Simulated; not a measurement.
# hypothetical TlNiI3: parallel and opposed starts

Wanted: the moments of hypothetical TlNiI3 and the energy of each order that was tried.

Method: r²SCAN with U = 1.8 eV on Ni d; plane-wave spin-polarised DFT, collinear, default PAW files, relaxation of atoms and cell.

Report form: the programs' logs are mostly left out.

In doubt: couplings from runs with rigid moments are approximate, which bears on exchange couplings and what follows from them.

## (1) Starting point

It takes space group Pm-3m (No. 221, cubic). The conventional cell has a = 5.536 Å, b = 5.536 Å, c = 5.536 Å, α = 90.00°, β = 90.00°, γ = 90.00°. Ni has 6 I at 2.77 Å nearest. Nearest to Tl lie 12 I at 3.91 Å. I has 2 Ni at 2.77 Å nearest. invented: MnTlCl3 (Pm-3m) with I for Cl, Ni for Mn. Farther neighbours and most contacts between anions are not listed.

## (2) Coarse relaxation

Lattice and positions are set free, within the symmetry that the program keeps.

File input.yaml:

```yaml
crystal:
  lattice:
    - [5.536465, 0.0, 0.0]
    - [0.0, 5.536465, 0.0]
    - [0.0, 0.0, 5.536465]
  atoms:
    - { symbol: Ni, position: [0.5, 0.5, 0.5], spin: 2.0 }
    - { symbol: Tl, position: [0.0, 0.0, 0.0] }
    - { symbol: I, position: [0.0, 0.5, 0.5] }
    - { symbol: I, position: [0.5, 0.5, 0.0] }
    - { symbol: I, position: [0.5, 0.0, 0.5] }
magnetization:
  spin_polarized: true
kpoints:
  mp_grid: { grid: [4, 4, 4] }
hamiltonian:
  xc: r2scan
  hubbard: { sites: [{ species: Ni, l: d, u_eff: 1.8 }] }
scf:
  occupations: { method: fermi_dirac, width: 0.02 }
  lower_state_search: "off"
relax:
  adjacent_minimum: "off"
  f_tol: 0.05
  max_steps: 40
  cell: { stress_tol: 0.5 }
```

On the command line:

```console
$ dft run input.yaml --threads 2 --pin off --max-ram 5120MiB --backend cpu --events-out ev --progress --plain --runs-dir out
```

Elapsed: 47 s, on 2 threads of Arm Neoverse V2, shared host; peak memory 1.1 GiB; 92 s of CPU time.

The steps of the relaxation:

```tsv
step	energy less that of the first step (eV)	largest force component (eV/Å)	pressure (GPa)	volume (Å³)
1	0.0000	0.0000	0.55	169.71
2	-0.0044	0.0000	0.14	172.05
3*	-0.0050	0.0000	0.14	172.05
```

Relaxation steps marked * repeat the geometry before them on a plane-wave basis chosen anew for their cell, so energy and pressure can jump there.

Forces are held to the 48 operations that the run works with; a distortion that breaks them can't arise in this run.

```tsv
conventional cell, symmetrised	before	after	change
a (Å)	5.536	5.562	+0.5 %
b (Å)	5.536	5.562	+0.5 %
c (Å)	5.536	5.562	+0.5 %
volume (Å³/atom)	33.94	34.41	+1.4 %
```

Final coordinates:

```cif
data_structure
_symmetry_space_group_name_H-M 'P 1'
_symmetry_Int_Tables_number 1
_cell_length_a 5.5618
_cell_length_b 5.5618
_cell_length_c 5.5618
_cell_angle_alpha 90.000
_cell_angle_beta 90.000
_cell_angle_gamma 90.000
_cell_volume 172.05
loop_
_atom_site_label
_atom_site_type_symbol
_atom_site_fract_x
_atom_site_fract_y
_atom_site_fract_z
_atom_site_occupancy
Ni1 Ni 0.50000 0.50000 0.50000 1
Tl2 Tl 0.00000 0.00000 0.00000 1
I3 I 0.00000 0.50000 0.50000 1
I4 I 0.50000 0.50000 0.00000 1
I5 I 0.50000 0.00000 0.50000 1
```

The relaxation ends with a pressure of 0.14 GPa.

## (3) Relaxing the structure

This relaxation starts from the cell in which the run before ended, with a plane-wave basis chosen for that cell.

input.yaml, the sections that differ from step 2:

```yaml
crystal:
  lattice:
    - [5.56182709, 0.0, 0.0]
    - [0.0, 5.56182709, 0.0]
    - [0.0, 0.0, 5.56182709]
  atoms:
    - { symbol: Ni, position: [0.5, 0.5, 0.5], spin: 2.0 }
    - { symbol: Tl, position: [0.0, 0.0, 0.0] }
    - { symbol: I, position: [0.0, 0.5, 0.5] }
    - { symbol: I, position: [0.5, 0.5, 0.0] }
    - { symbol: I, position: [0.5, 0.0, 0.5] }
relax:
  adjacent_minimum: "off"
  f_tol: 0.01
  max_steps: 60
  cell: {}
# magnetization, kpoints, hamiltonian, scf: as in step 2
```

The job ended after 48 s (2 threads; peak memory 1.1 GiB).

Relaxation path:

```tsv
step	energy less that of the first step (eV)	largest force component (eV/Å)	pressure (GPa)	volume (Å³)
1	0.0000	0.0000	0.14	172.05
2	-0.0002	0.0000	0.04	172.65
3*	-0.0004	0.0000	0.04	172.65
```

Relaxation steps marked * repeat the geometry before them on a plane-wave basis chosen anew for their cell, so energy and pressure can jump there.

Forces are held to the 48 operations that the run works with; a distortion that breaks them can't arise in this run.

```tsv
conventional cell, symmetrised	before	after	change
a (Å)	5.562	5.568	+0.1 %
b (Å)	5.562	5.568	+0.1 %
c (Å)	5.562	5.568	+0.1 %
volume (Å³/atom)	34.41	34.53	+0.4 %
```

## (4) Order 1, typed as ferro +

The first start has every moment pointing the same way.

input.yaml, the sections that differ from step 3:

```yaml
crystal:
  lattice:
    - [5.56831561, 0.0, 0.0]
    - [0.0, 5.56831561, 0.0]
    - [0.0, 0.0, 5.56831561]
  atoms:
    - { symbol: Ni, position: [0.5, 0.5, 0.5], spin: 2.0 }
    - { symbol: Tl, position: [0.0, 0.0, 0.0] }
    - { symbol: I, position: [0.0, 0.5, 0.5] }
    - { symbol: I, position: [0.5, 0.5, 0.0] }
    - { symbol: I, position: [0.5, 0.0, 0.5] }
scf:
  occupations: { method: fermi_dirac, width: 0.02 }
checkpoint:
  write: ground.run
  compress: false
  write_wavefunctions: false
  write_every: 100000
# magnetization, kpoints, hamiltonian: as in step 3
# relax: removed
```

The job ended after 98 s (2 threads; peak memory 1.5 GiB; 3.2 min of CPU time).

Site moment by atom:

```tsv
atom	site moment (μB)
Ni1	1.64
Tl2	0.00
I3	0.08
I4	0.08
I5	0.08
```

The run ends ferromagnetic, with moments up to 1.64 μB.

## (5) Start 2: antiferro q=(0,0,1/2) +−

Wavevectors q are in fractions of the reciprocal vectors of the first cell as typed.

Now an order with opposed moments, at the same cutoff and smearing.

To compare like with like, the orbital state of the lowest run so far is carried over.

This order needs a doubled cell of 10 atoms.

File input.yaml:

```yaml
crystal:
  lattice:
    - [5.56831561, 0.0, 0.0]
    - [0.0, 5.56831561, 0.0]
    - [0.0, 0.0, 11.13663122]
  atoms:
    - { symbol: Ni, position: [0.5, 0.5, 0.25], spin: 2.0 }
    - { symbol: Ni, position: [0.5, 0.5, 0.75], spin: -2.0 }
    - { symbol: Tl, position: [0.0, 0.0, 0.0] }
    - { symbol: Tl, position: [0.0, 0.0, 0.5] }
    - { symbol: I, position: [0.0, 0.5, 0.25] }
    - { symbol: I, position: [0.0, 0.5, 0.75] }
    - { symbol: I, position: [0.5, 0.5, 0.0] }
    - { symbol: I, position: [0.5, 0.5, 0.5] }
    - { symbol: I, position: [0.5, 0.0, 0.25] }
    - { symbol: I, position: [0.5, 0.0, 0.75] }
magnetization:
  spin_polarized: true
kpoints:
  mp_grid: { grid: [4, 4, 2] }
hamiltonian:
  xc: r2scan
  hubbard:
    occupation_matrices:
      a0_more:
        matrix:
          - [0.9962, 0.0, 0.0, 0.0, 0.0]
          - [0.0, 0.998, 0.0, 0.0, 0.0]
          - [0.0, 0.0, 0.998, 0.0, 0.0]
          - [0.0, 0.0, 0.0, 0.9962, 0.0]
          - [0.0, 0.0, 0.0, 0.0, 0.998]
      a0_less:
        matrix:
          - [0.2122, 0.0, 0.0, 0.0, 0.0]
          - [0.0, 0.997, 0.0, 0.0, 0.0]
          - [0.0, 0.0, 0.997, 0.0, 0.0]
          - [0.0, 0.0, 0.0, 0.2122, 0.0]
          - [0.0, 0.0, 0.0, 0.0, 0.997]
    sites:
      - { site: 0, l: d, u_eff: 1.8, starting_ns: [{ spin: up, occupation_matrix: a0_more }, { spin: down, occupation_matrix: a0_less }] }
      - { site: 1, l: d, u_eff: 1.8, starting_ns: [{ spin: up, occupation_matrix: a0_less }, { spin: down, occupation_matrix: a0_more }] }
scf:
  occupations: { method: fermi_dirac, width: 0.02 }
  lower_state_search: "off"
checkpoint:
  write: ground.run
  compress: false
  write_wavefunctions: false
  write_every: 100000
```

Wall time 54 s (2 threads); peak memory 2.1 GiB; 1.7 min of CPU time.

Site moment by atom:

```tsv
atom	site moment (μB)
Ni1	1.55
Ni2	-1.55
Tl3	0.00
Tl4	0.00
I5	0.06
I6	-0.06
I7	0.00
I8	0.00
I9	0.06
I10	-0.06
```

The run ends antiferromagnetic, with moments up to 1.55 μB, 19.8 meV an atom below the first run in free energy.

## (6) Run 3 (antiferro q=(1/2,1/2,1/2) +−)

A self-consistent run from these starting moments shows which magnetic state they lead to.

To compare like with like, the orbital state of the lowest run so far is carried over.

The cell is doubled to 10 atoms to hold this order.

This run holds the same structure in another cell (a 5.568 → 11.137 Å, b 5.568 → 7.875 Å, c 11.137 → 7.875 Å, α 90.0 → 60.0°, β 90.0 → 45.0°, γ 90.0 → 45.0°).

File input.yaml:

```yaml
crystal:
  lattice:
    - [11.13663122, 0.0, 0.0]
    - [5.56831561, 5.56831561, 0.0]
    - [5.56831561, 0.0, 5.56831561]
  atoms:
    - { symbol: Ni, position: [0.75, 0.5, 0.5], spin: 2.0 }
    - { symbol: Ni, position: [0.25, 0.5, 0.5], spin: -2.0 }
    - { symbol: Tl, position: [0.0, 0.0, 0.0] }
    - { symbol: Tl, position: [0.5, 0.0, 0.0] }
    - { symbol: I, position: [0.5, 0.5, 0.5] }
    - { symbol: I, position: [0.0, 0.5, 0.5] }
    - { symbol: I, position: [0.0, 0.5, 0.0] }
    - { symbol: I, position: [0.5, 0.5, 0.0] }
    - { symbol: I, position: [0.0, 0.0, 0.5] }
    - { symbol: I, position: [0.5, 0.0, 0.5] }
magnetization:
  spin_polarized: true
kpoints:
  mp_grid: { grid: [2, 4, 4] }
hamiltonian:
  xc: r2scan
  hubbard:
    occupation_matrices:
      a0_more:
        matrix:
          - [0.9918, 0.0, 0.0, 0.0, 0.0]
          - [0.0, 0.998, 0.0, 0.0, 0.0]
          - [0.0, 0.0, 0.998, 0.0, 0.0]
          - [0.0, 0.0, 0.0, 0.9954, 0.0]
          - [0.0, 0.0, 0.0, 0.0, 0.998]
      a0_less:
        matrix:
          - [0.2821, 0.0, 0.0, 0.0, 0.0]
          - [0.0, 0.9964, 0.0, 0.0, 0.0]
          - [0.0, 0.0, 0.9964, 0.0, 0.0]
          - [0.0, 0.0, 0.0, 0.1933, 0.0]
          - [0.0, 0.0, 0.0, 0.0, 0.9967]
    sites:
      - { site: 0, l: d, u_eff: 1.8, starting_ns: [{ spin: up, occupation_matrix: a0_more }, { spin: down, occupation_matrix: a0_less }] }
      - { site: 1, l: d, u_eff: 1.8, starting_ns: [{ spin: up, occupation_matrix: a0_less }, { spin: down, occupation_matrix: a0_more }] }
scf:
  occupations: { method: fermi_dirac, width: 0.02 }
  lower_state_search: "off"
checkpoint:
  write: ground.run
  compress: false
  write_wavefunctions: false
  write_every: 100000
```

It took 71 s on 2 threads; peak memory 2.5 GiB.

Site moment by atom:

```tsv
atom	site moment (μB)
Ni1	1.43
Ni2	-1.43
Tl3	0.00
Tl4	0.00
I5	0.00
I6	0.00
I7	0.00
I8	0.00
I9	0.00
I10	0.00
```

The run ends antiferromagnetic, with moments up to 1.43 μB, 44.2 meV an atom below the first run in free energy.

## (7) Run 4 (antiferro q=(0,1/2,1/2) +−)

The shells start from the occupation matrices of the lowest run so far, in the hope that the orders share one orbital state.

The cell is doubled to 10 atoms to hold this order.

This run holds the same structure in another cell (a 11.137 → 5.568 Å, b 7.875 → 11.137 Å, α 60.0 → 45.0°, β 45.0 → 90.0°, γ 45.0 → 90.0°).

File input.yaml:

```yaml
crystal:
  lattice:
    - [5.56831561, 0.0, 0.0]
    - [0.0, 11.13663122, 0.0]
    - [0.0, 5.56831561, 5.56831561]
  atoms:
    - { symbol: Ni, position: [0.5, 0.0, 0.5], spin: 2.0 }
    - { symbol: Ni, position: [0.5, 0.5, 0.5], spin: -2.0 }
    - { symbol: Tl, position: [0.0, 0.0, 0.0] }
    - { symbol: Tl, position: [0.0, 0.5, 0.0] }
    - { symbol: I, position: [0.0, 0.0, 0.5] }
    - { symbol: I, position: [0.0, 0.5, 0.5] }
    - { symbol: I, position: [0.5, 0.25, 0.0] }
    - { symbol: I, position: [0.5, 0.75, 0.0] }
    - { symbol: I, position: [0.5, 0.75, 0.5] }
    - { symbol: I, position: [0.5, 0.25, 0.5] }
magnetization:
  spin_polarized: true
kpoints:
  mp_grid: { grid: [4, 2, 4] }
hamiltonian:
  xc: r2scan
  hubbard:
    occupation_matrices:
      a0_more:
        matrix:
          - [0.9907, 0.0, 0.0, 0.0, 0.0]
          - [0.0, 0.9979, 0.0, 0.0, 0.0]
          - [0.0, 0.0, 0.9979, 0.0, 0.0]
          - [0.0, 0.0, 0.0, 0.9907, 0.0]
          - [0.0, 0.0, 0.0, 0.0, 0.9979]
      a0_less:
        matrix:
          - [0.2702, 0.0, 0.0, 0.0, 0.0]
          - [0.0, 0.9958, 0.0, 0.0, 0.0]
          - [0.0, 0.0, 0.9958, 0.0, 0.0]
          - [0.0, 0.0, 0.0, 0.2702, 0.0]
          - [0.0, 0.0, 0.0, 0.0, 0.9958]
    sites:
      - { site: 0, l: d, u_eff: 1.8, starting_ns: [{ spin: up, occupation_matrix: a0_more }, { spin: down, occupation_matrix: a0_less }] }
      - { site: 1, l: d, u_eff: 1.8, starting_ns: [{ spin: up, occupation_matrix: a0_less }, { spin: down, occupation_matrix: a0_more }] }
scf:
  occupations: { method: fermi_dirac, width: 0.02 }
  lower_state_search: "off"
checkpoint:
  write: ground.run
  compress: false
  write_wavefunctions: false
  write_every: 100000
```

Wall time 65 s (2 threads); peak memory 2.3 GiB.

The run ends antiferromagnetic, with moments up to 1.48 μB, 34.7 meV an atom below the first run in free energy.

## (8) Order 5, typed as antiferro q=(0,0,1/2) +−

An open shell under U can end in several orbital states, so this order is run again from the occupation matrices of the lowest run so far.

input.yaml, the sections that differ from step 7:

```yaml
crystal:
  lattice:
    - [5.56831561, 0.0, 0.0]
    - [0.0, 5.56831561, 0.0]
    - [0.0, 0.0, 11.13663122]
  atoms:
    - { symbol: Ni, position: [0.5, 0.5, 0.25], spin: 2.0 }
    - { symbol: Ni, position: [0.5, 0.5, 0.75], spin: -2.0 }
    - { symbol: Tl, position: [0.0, 0.0, 0.0] }
    - { symbol: Tl, position: [0.0, 0.0, 0.5] }
    - { symbol: I, position: [0.0, 0.5, 0.25] }
    - { symbol: I, position: [0.0, 0.5, 0.75] }
    - { symbol: I, position: [0.5, 0.5, 0.0] }
    - { symbol: I, position: [0.5, 0.5, 0.5] }
    - { symbol: I, position: [0.5, 0.0, 0.25] }
    - { symbol: I, position: [0.5, 0.0, 0.75] }
kpoints:
  mp_grid: { grid: [4, 4, 2] }
# magnetization, hamiltonian, scf, checkpoint: as in step 7
```

It took 54 s on 2 threads; peak memory 2.1 GiB; 1.7 min of CPU time.

The run ends antiferromagnetic, with moments up to 1.55 μB, 19.8 meV an atom below the first run in free energy.

It ends on the same state as the earlier run of this order.

## (9) Run 6 (ferro +)

The same order again, its shells started from the orbital state of the lowest run.

File input.yaml:

```yaml
crystal:
  lattice:
    - [5.56831561, 0.0, 0.0]
    - [0.0, 5.56831561, 0.0]
    - [0.0, 0.0, 5.56831561]
  atoms:
    - { symbol: Ni, position: [0.5, 0.5, 0.5], spin: 2.0 }
    - { symbol: Tl, position: [0.0, 0.0, 0.0] }
    - { symbol: I, position: [0.0, 0.5, 0.5] }
    - { symbol: I, position: [0.5, 0.5, 0.0] }
    - { symbol: I, position: [0.5, 0.0, 0.5] }
magnetization:
  spin_polarized: true
kpoints:
  mp_grid: { grid: [4, 4, 4] }
hamiltonian:
  xc: r2scan
  hubbard:
    occupation_matrices:
      a0_more:
        matrix:
          - [0.9907, 0.0, 0.0, 0.0, 0.0]
          - [0.0, 0.9979, 0.0, 0.0, 0.0]
          - [0.0, 0.0, 0.9979, 0.0, 0.0]
          - [0.0, 0.0, 0.0, 0.9907, 0.0]
          - [0.0, 0.0, 0.0, 0.0, 0.9979]
      a0_less:
        matrix:
          - [0.2702, 0.0, 0.0, 0.0, 0.0]
          - [0.0, 0.9958, 0.0, 0.0, 0.0]
          - [0.0, 0.0, 0.9958, 0.0, 0.0]
          - [0.0, 0.0, 0.0, 0.2702, 0.0]
          - [0.0, 0.0, 0.0, 0.0, 0.9958]
    sites:
      - { site: 0, l: d, u_eff: 1.8, starting_ns: [{ spin: up, occupation_matrix: a0_more }, { spin: down, occupation_matrix: a0_less }] }
scf:
  occupations: { method: fermi_dirac, width: 0.02 }
  lower_state_search: "off"
checkpoint:
  write: ground.run
  compress: false
  write_wavefunctions: false
  write_every: 100000
```

Run time: 28 s. Hardware: 2 threads; peak memory 0.97 GiB.

The run ends ferromagnetic, with moments up to 1.64 μB.

It ends on the same state as the earlier run of this order.

## (10) Energies of the orders

Lowest of the starts tried; no proof of the ground state. Ranking, by row:

```tsv
typed order	final state	order kept	energy over the lowest (meV an atom)	energy (meV a magnetic atom)	largest moment (μB)	net moment (μB a cell)	atoms
antiferro q=(1/2,1/2,1/2) +-	antiferromagnetic	yes	0	0	1.433	0	10
antiferro q=(0,1/2,1/2) +-	antiferromagnetic	yes	9.436	47.18	1.479	0	10
antiferro q=(0,0,1/2) +-	antiferromagnetic	yes	24.33	121.6	1.55	0	10
ferro +	ferromagnetic	yes	44.17	220.9	1.637	2	5
```

## (11) Do the couplings give these energies?

Couplings from a run on the lowest state (rigid moments), for some of the shells:

```tsv
pair	distance (Å)	mean J (meV)	range within the shell (meV)
Ni–Ni	5.57	-12.1	0
Ni–Ni	7.87	-0.309	0
```

With E = −Σ J e·e over ordered pairs, summed pair by pair out to 9.64 Å, the orders cost (meV a magnetic atom):

```tsv
typed order	self-consistent	from the couplings
antiferro q=(1/2,1/2,1/2) +-	0.0	0.0
antiferro q=(0,1/2,1/2) +-	47.2	43.4
antiferro q=(0,0,1/2) +-	121.6	91.6
ferro +	220.9	144.9
```

## (12) What came out

- lowest state found: antiferromagnetic (typed antiferro q=(1/2,1/2,1/2) +−)
- largest site moment in that state: 1.43 μB
- net moment a cell in that state: 0 μB
- next state: antiferromagnetic, 47.2 meV a magnetic atom higher

**Reading.** Of the runs that finished, the antiferromagnetic state from the start «antiferro q=(1/2,1/2,1/2) +−» lies lowest, with moments up to 1.43 μB, 47 meV a magnetic atom below the next, another antiferromagnetic state. The couplings rank the orders as the self-consistent runs do; the largest miss is 76.0 meV, on an order at 221 meV. Over both relaxations the volume changed by +1.7 %. The shortest Ni–Ni distance went from 5.54 to 5.57 Å.

**Limits.** Only the starts of this study were tried; further patterns, canted and longer-period orders are not in the ranking. The program's own search for lower states was off in the run that this rests on. The compound is invented; its stability against other structures was not tested.

[Logs and program files are shortened in this print: banners, set-up blocks, solver, clock and traceback lines can be left out without a mark of their own.]

[Logs are printed without paths, hosts, clocks, repeated set-up lines and the standing remarks that a program may print on its own settings, such as how far it seeks lower states.]

[Hosts, paths, dates, database ids (printed as entryN), source tags and the programs' standing remarks are cut or masked in the printed files.]

[Where a cell is said to come from a database of computed structures, the database is the Materials Project.]
